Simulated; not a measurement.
# MgI2 (layers cut from the bulk crystal): band gap by G0W0 on PBE

Wanted: the fundamental gap of MgI2 (layers cut from the bulk crystal) with a many-body correction, and what it costs.

Program: an electronic-structure code. Level of theory: PBE, then G0W0 on it, plane waves, PAW. Results are calculated unless marked as measured.

Most raw output is cut from this account.

**1. Set-up**

The cell holds 6 atoms: 4 I and 2 Mg. Cell: a = 4.140 Å, b = 4.140 Å, c = 47.800 Å, α = 90.0°, β = 90.0°, γ = 120.0°. It derives from MgI2. Regions: layer 1, 3 atoms (2 I and 1 Mg); layer 2, 3 atoms (2 I and 1 Mg). Vacuum lies along c.

Structure file:

```cif
data_structure
_symmetry_space_group_name_H-M 'P 1'
_symmetry_Int_Tables_number 1
_cell_length_a 4.1400
_cell_length_b 4.1400
_cell_length_c 47.8000
_cell_angle_alpha 90.000
_cell_angle_beta 90.000
_cell_angle_gamma 120.000
_cell_volume 709.51
loop_
_atom_site_label
_atom_site_type_symbol
_atom_site_fract_x
_atom_site_fract_y
_atom_site_fract_z
_atom_site_occupancy
I1 I 0.66667 0.33333 0.39205 1
Mg2 Mg 0.00000 0.00000 0.42803 1
I3 I 0.33333 0.66667 0.46402 1
I4 I 0.66667 0.33333 0.53598 1
Mg5 Mg 0.00000 0.00000 0.57197 1
I6 I 0.33333 0.66667 0.60795 1
```

The start is a generated structure, not a measured one. At the settings of the band run the largest force is still 0.10 eV/Å. Spin-orbit coupling is left out unless a step names it. The Coulomb interaction is cut off across the vacuum.

**2. Relaxing the structure**

A relaxation at this level of theory: leftover forces would pass straight into the levels.

This step: DFT, PBE-D3(BJ), plane waves, PAW; PAW set soft_1.

Contents of input.yaml:

```yaml
crystal:
  lattice:
    - [4.14, 0.0, 0.0]
    - [-2.07, 3.5853451717, 0.0]
    - [0.0, 0.0, 47.8]
  atoms:
    - { symbol: I, position: [0.66666667, 0.33333333, 0.3920502096] }
    - { symbol: Mg, position: [0.0, 0.0, 0.4280334731] }
    - { symbol: I, position: [0.33333333, 0.66666667, 0.4640167365] }
    - { symbol: I, position: [0.66666667, 0.33333333, 0.5359832635] }
    - { symbol: Mg, position: [0.0, 0.0, 0.5719665269] }
    - { symbol: I, position: [0.33333333, 0.66666667, 0.6079497904] }
  periodic: [true, true, false]
kpoints:
  mp_grid: { grid: [6, 6, 1] }
hamiltonian:
  xc: pbe
  dispersion: d3bj
  pseudopotentials: { kind: paw, paw: { folder: soft_1 } }
scf:
  occupations: { method: fermi_dirac, width: 0.02 }
relax:
  f_tol: 0.01
  max_steps: 100
  cell: {}
output:
  write_density: true
  write_potential: true
  elf: true
  volumetric_format: npy
```

Launch:

```
dft run input.yaml --threads 3 --pin off --max-ram 92160MiB --backend cuda --events-out ev --progress --plain --runs-dir out --devices 1 --max-vram 13GiB
```

Run time: 17 s. Hardware: 1 × NVIDIA H100 80GB HBM3 (shared by 6 runs) with 3 threads of AMD EPYC 7R13 (Zen 3), shared host; peak memory 1.1 GiB.

Relaxation path:

```
step  energy less that of the first step (eV)  largest force component (eV/Å)  volume (Å³)
   1                                   0.0000                          0.2380       709.51
   2                                  -0.0003                          0.2240       713.80
   3                                  -0.0199                          0.0076       709.33
   4                                  -0.0202                          0.0061       707.83
   5                                  -0.0204                          0.0009       705.98
  6*                                  -0.0204                          0.0009       705.98
```

Relaxation steps marked * repeat the geometry before them on a plane-wave basis chosen anew for their cell, so energy and pressure can jump there.

Forces are held to the 12 operations that the run works with; a distortion that breaks them can't arise in this run.

```
cell as run  before  after  change
      a (Å)   4.140  4.130  -0.2 %
      b (Å)   4.140  4.130  -0.2 %
```

The atoms that moved most (Å, along periodic axes as changes of fractional coordinates times the final cell, across vacuum about the mean position):

```
atom     dx     dy      dz  length
  I6  0.000  0.000  -0.058   0.058
  I1  0.000  0.000   0.058   0.058
  I3  0.000  0.000  -0.024   0.024
  I4  0.000  0.000   0.024   0.024
 Mg2  0.000  0.000   0.019   0.019
 Mg5  0.000  0.000  -0.019   0.019
```

Final coordinates:

```xyz
6
Lattice="4.1297 0.0000 0.0000 -2.0648 3.5764 0.0000 0.0000 0.0000 47.8000" Properties=species:S:1:pos:R:3
I     2.0648    1.1921   18.7975
Mg    0.0000    0.0000   20.4786
I     0.0000    2.3843   22.1557
I     2.0648    1.1921   25.6443
Mg    0.0000    0.0000   27.3214
I     0.0000    2.3843   29.0025
```

**3. Bands along the symmetry lines**

The cheap functional maps the bands first; the places of the edges decide which points the dearer methods must see.

This step: DFT, PBE, plane waves, PAW; PAW set soft_1.

The cell differs from the one that the last finished run ended in (c 47.800 → 43.600 Å).

Contents of input.yaml:

```yaml
crystal:
  lattice:
    - [4.1296737087, 0.0, 0.0]
    - [-2.0648368543, 3.576402341, 0.0]
    - [0.0, 0.0, 43.6]
  atoms:
    - { symbol: I, position: [0.6666666667, 0.3333333333, 0.3829701957] }
    - { symbol: Mg, position: [0.0, 0.0, 0.421527199] }
    - { symbol: I, position: [0.3333333333, 0.6666666667, 0.4599921761] }
    - { symbol: I, position: [0.6666666667, 0.3333333333, 0.5400078239] }
    - { symbol: Mg, position: [0.0, 0.0, 0.578472801] }
    - { symbol: I, position: [0.3333333333, 0.6666666667, 0.6170298043] }
  periodic: [true, true, false]
kpoints:
  mp_grid: { grid: [6, 6, 1] }
  band_path:
    path:
      - [0, 0, 0]
      - [0.5, 0, 0]
      - [0.3333333333333, 0.3333333333333, 0]
      - [0, 0, 0]
    npoints: 10
hamiltonian:
  xc: pbe
  pseudopotentials: { kind: paw, paw: { folder: soft_1 } }
scf:
  occupations: { method: fermi_dirac, width: 0.02 }
  n_extra_bands: 6
output:
  eigenvalues: true
  forces: true
  stress: true
  write_density: true
  write_potential: true
  elf: true
  volumetric_format: npy
```

Wall time 10 s (1 × NVIDIA H100 80GB HBM3 (shared by 6 runs) with 3 threads); peak memory 1.2 GiB; 19 s of CPU time.

This step gave:

```
filled bands                    : 44
gap                             : 3.597 eV
valence top at                  : Γ
conduction bottom at            : M
least direct gap                : 3.952 eV
cell height                     : 43.60 Å
thickness between outer atoms   : 10.20 Å
ionisation potential (top face) : 6.331 eV
electron affinity (top face)    : 2.734 eV
```

The gap is indirect, with the least direct gap 0.36 eV higher.

The electronic bands at the labelled points (eV, zero at the top of the highest nominally filled band):

```
  point  band 41  band 42  band 43  band 44  band 45  band 46  band 47  band 48
      Γ    -0.05    -0.05     0.00     0.00     3.95     4.44     4.91     4.95
halfway    -0.74    -0.35    -0.29    -0.19     4.41     4.63     5.46     5.63
      M    -0.81    -0.75    -0.56    -0.44     3.60     3.66     5.21     5.33
halfway    -0.97    -0.89    -0.70    -0.60     4.11     4.22     5.89     6.10
      K    -1.02    -1.02    -0.66    -0.66     4.15     4.63     6.07     6.07
halfway    -0.78    -0.65    -0.52    -0.31     4.76     4.82     5.96     5.97
      Γ    -0.05    -0.05     0.00     0.00     3.95     4.44     4.91     4.95
```

Electrostatic potential energy in the ca plane at fractional y = 0.000, with atoms of Mg within 0.2 Å of it. With pseudopotentials it is smooth inside the atoms' cores, unlike the true potential.

Ten even steps from '0' (-42 eV) to '9' (0 eV), each cell a mean:
```
99999999999999999999986100178999999999998500
99999999999999999999987522588999999999998752
99999999999999999999998877889999999999999887
99999999999999999998889988998889999999888988
99999999999999999988889999988889999998888999
99999999999999999988788999988788999998888999
99999999999999999998889999998889999999888999
99999999999999999999998888889999999999999888
99999999999999999999998755789999999999998865
99999999999999999999987300378999999999998620
99999999999999999999986000068999999999998500
```
Columns run along c (16.0 Å, from fractional 0.22 to 0.59 of the cell; values clipped at the 3rd and 97th percentile), rows up along a (4.1 Å). Atoms in or near the plane, at fractional coordinates: Mg at (0.42, 0.00), Mg at (0.58, 0.00).

Valence density in the ca plane at fractional y = 0.000, with atoms of Mg within 0.2 Å of it. It is the smooth field of the valence electrons, not physical close to the nuclei.

Ten steps, logarithmic in the rise over the least value, from '0' (0 e/Å³) to '9' (24 e/Å³), each cell a mean:
```
00000000000000000000000588400000000000000168
00000000000000000000000133100000000000000014
00000000000000000000110000001100000000011000
00000000000000000001111000011110000001111100
00000000000000000011111000011111000001111100
00000000000000000011111000011111000001111100
00000000000000000011111000011111000001111100
00000000000000000001111000011110000000111100
00000000000000000000000011000000000000000011
00000000000000000000000366300000000000000147
00000000000000000000001699600000000000000179
```
Columns run along c (16.0 Å, from fractional 0.22 to 0.59 of the cell), rows up along a (4.1 Å). Atoms in or near the plane, at fractional coordinates: Mg at (0.42, 0.00), Mg at (0.58, 0.00).

**4. One-shot GW**

G0W0 replaces the xc potential by the self-energy, built once from these orbitals. Only a window of levels is corrected, while the sums run over the empty bands that the input names. This step takes PAW set soft_1 files.

This step: G0W0 on PBE, plane waves, PAW; PAW set soft_1.

input.yaml, the sections that differ from step 3:

```yaml
kpoints:
  mp_grid: { grid: [6, 6, 1] }
scf:
  occupations: { method: fixed }
  convergence: { dr2_threshold: 1.0e-10 }
gw:
  n_empty_bands: 766
  ecut_chi: 65.0
  qp_bands: [v2, c2]
  qp_kpoints: band_edges
  screening: { model: contour_deformation }
# crystal, hamiltonian: as in step 3
# output: removed
```

Elapsed: 78 s, on 1 × NVIDIA H100 80GB HBM3 (shared by 6 runs) with 3 threads; peak memory 3.1 GiB.

Numbers from this step:

- bands summed: 810
- plane waves in the screening matrix: 783
- q-points in the mesh: 36
- G0W0 gap on the mesh: 5.487 eV
- k of the valence top: 0, 0, 0
- k of the conduction bottom: 0, -0.5, 0
- starting gap on the mesh: 3.597 eV
- Z at the valence top: 0.7972
- Z at the conduction bottom: 0.8191
- least direct G0W0 gap on the computed points: 5.861 eV

The gap on the mesh goes from 3.60 eV to 5.49 eV, a correction of +1.89 eV. Between the two edge states, bare exchange in place of the xc potential would open the gap by 6.66 eV, and correlation takes back 4.77 eV.

Limits: finite bands, cutoff and mesh; coarse mesh for a sheet; no spin-orbit coupling. v1 is the top filled band, c1 the lowest empty one. Levels before and after the correction, in eV, zero at the valence-band top of each column:

```
           conduction bottom  valence top
Kohn-Sham               3.60         0.00
     G0W0               5.49         0.00
```

```
                   level  occupation  energy (eV)
Kohn-Sham        Γ v2-v1           2        0.000
Kohn-Sham           Γ c1           0        3.952
Kohn-Sham           Γ c2           0        4.440
Kohn-Sham  (0 -0.5 0) v2           2       -0.563
Kohn-Sham  (0 -0.5 0) v1           2       -0.438
Kohn-Sham  (0 -0.5 0) c1           0        3.597
Kohn-Sham  (0 -0.5 0) c2           0        3.661
     G0W0        Γ v2-v1           2        0.000
     G0W0           Γ c1           0        5.861
     G0W0           Γ c2           0        6.406
     G0W0  (0 -0.5 0) v2           2       -0.647
     G0W0  (0 -0.5 0) v1           2       -0.493
     G0W0  (0 -0.5 0) c1           0        5.487
     G0W0  (0 -0.5 0) c2           0        5.544
```

The parts of the quasiparticle energy at the two band edges (eV; QP = start + Σx + Σc − Vxc):

```
 run               edge  start      Σx     Σc     Vxc     Z     QP
G0W0        valence top  -6.33  -17.76   1.61  -15.08  0.80  -7.41
G0W0  conduction bottom  -2.73   -6.45  -3.16  -10.42  0.82  -1.93
```

**5. Spin-orbit coupling**

Spin-orbit coupling can split or shift the edges; a non-collinear run measures by how much.

This step: DFT, PBE with spin-orbit coupling, plane waves, PAW; PAW set soft_1.

Changes to input.yaml since step 4:

```diff
@@ -15,13 +15,17 @@
   mp_grid: { grid: [6, 6, 1] }
+  band_path:
+    path: [[0.0, 0.0, 0.0], [0.5, 0.0, 0.0], [0.3333333333, 0.3333333333, 0.0]]
+    npoints: 1
 hamiltonian:
   xc: pbe
-  pseudopotentials: { kind: paw, paw: { folder: soft_1 } }
+  pseudopotentials: { kind: paw_fr, paw: { folder: soft_1 } }
 scf:
   occupations: { method: fixed }
-  convergence: { dr2_threshold: 1.0e-10 }
-gw:
-  n_empty_bands: 766
-  ecut_chi: 65.0
-  qp_bands: [v2, c2]
-  qp_kpoints: band_edges
-  screening: { model: contour_deformation }
+  n_extra_bands: 12
+magnetization:
+  noncollinear: true
+  spin_orbit: true
+output:
+  eigenvalues: true
+  forces: true
+  stress: true
```

The job ended after 6.9 s (1 × NVIDIA H100 80GB HBM3 (shared by 6 runs) with 3 threads; peak memory 1.2 GiB).

Numbers from this step:

```yaml
gap: 3.242 eV
valence_top_at: Γ
conduction_bottom_at: M
least_direct_gap: 3.599 eV
cell_height: 43.60 Å
thickness_between_outer_atoms: 10.20 Å
ionisation_potential_top_face: 5.965 eV
electron_affinity_top_face: 2.723 eV
```

The gap stands −0.35 eV against PBE.

With spin-orbit coupling the PBE gap goes from 3.597 eV to 3.242 eV, a change of −0.355 eV, read at the same corners and edge points and on the mesh. Added to the G0W0 gap, 5.487 eV, it gives 5.132 eV.

**6. Summary of results**

```json
{
  "PBE gap": "3.60 eV, indirect",
  "G0W0 gap on the mesh": "5.49 eV, from k = Γ to k = (0.000, -0.500, 0.000)",
  "with the spin-orbit change": "5.13 eV",
  "GW settings": "6×6×1 mesh, 766 empty bands, screening to 65 eV, PAW set soft_1 files",
  "known limits": "not at the basis limit; coarse mesh for a sheet"
}
```

The correction moves the gap on the mesh from 3.60 eV to 5.49 eV (+1.89 eV): the valence edge shifts by −1.08 eV and the conduction edge by +0.81 eV on the run's own scale; in a sheet such absolute shifts are far from their band limit. Z is 0.80 and 0.82 at the edges, as usual for well-defined quasiparticles. The GW step took 78 s, about 7.6 times the 10 s of the PBE step. The run is at finite bands, cutoff and mesh; with a second rung (359 bands and 36 eV gave 5.36 eV, 810 bands and 65 eV 5.49 eV), a line in one over the bands estimates the limit at 5.59 eV on this mesh. The mesh in the plane is coarse for a sheet; gap and any exciton binding can still move on denser ones.

[Paths, hosts, dates, memory and timing lines, banners, echoed tables and standing remarks are left out of the program output.]

[Logs are printed without paths, hosts, clocks, repeated set-up lines and the standing remarks that a program may print on its own settings, such as how far it seeks lower states.]

[Runs of the session that timed out or met a known fault of the program may be left out.]

[Cells called generated may have been cut or substituted from an entry of the Crystallography Open Database or the Materials Project.]

[Hosts, paths, dates, database ids (printed as entryN), source tags and the programs' standing remarks are cut or masked in the printed files.]
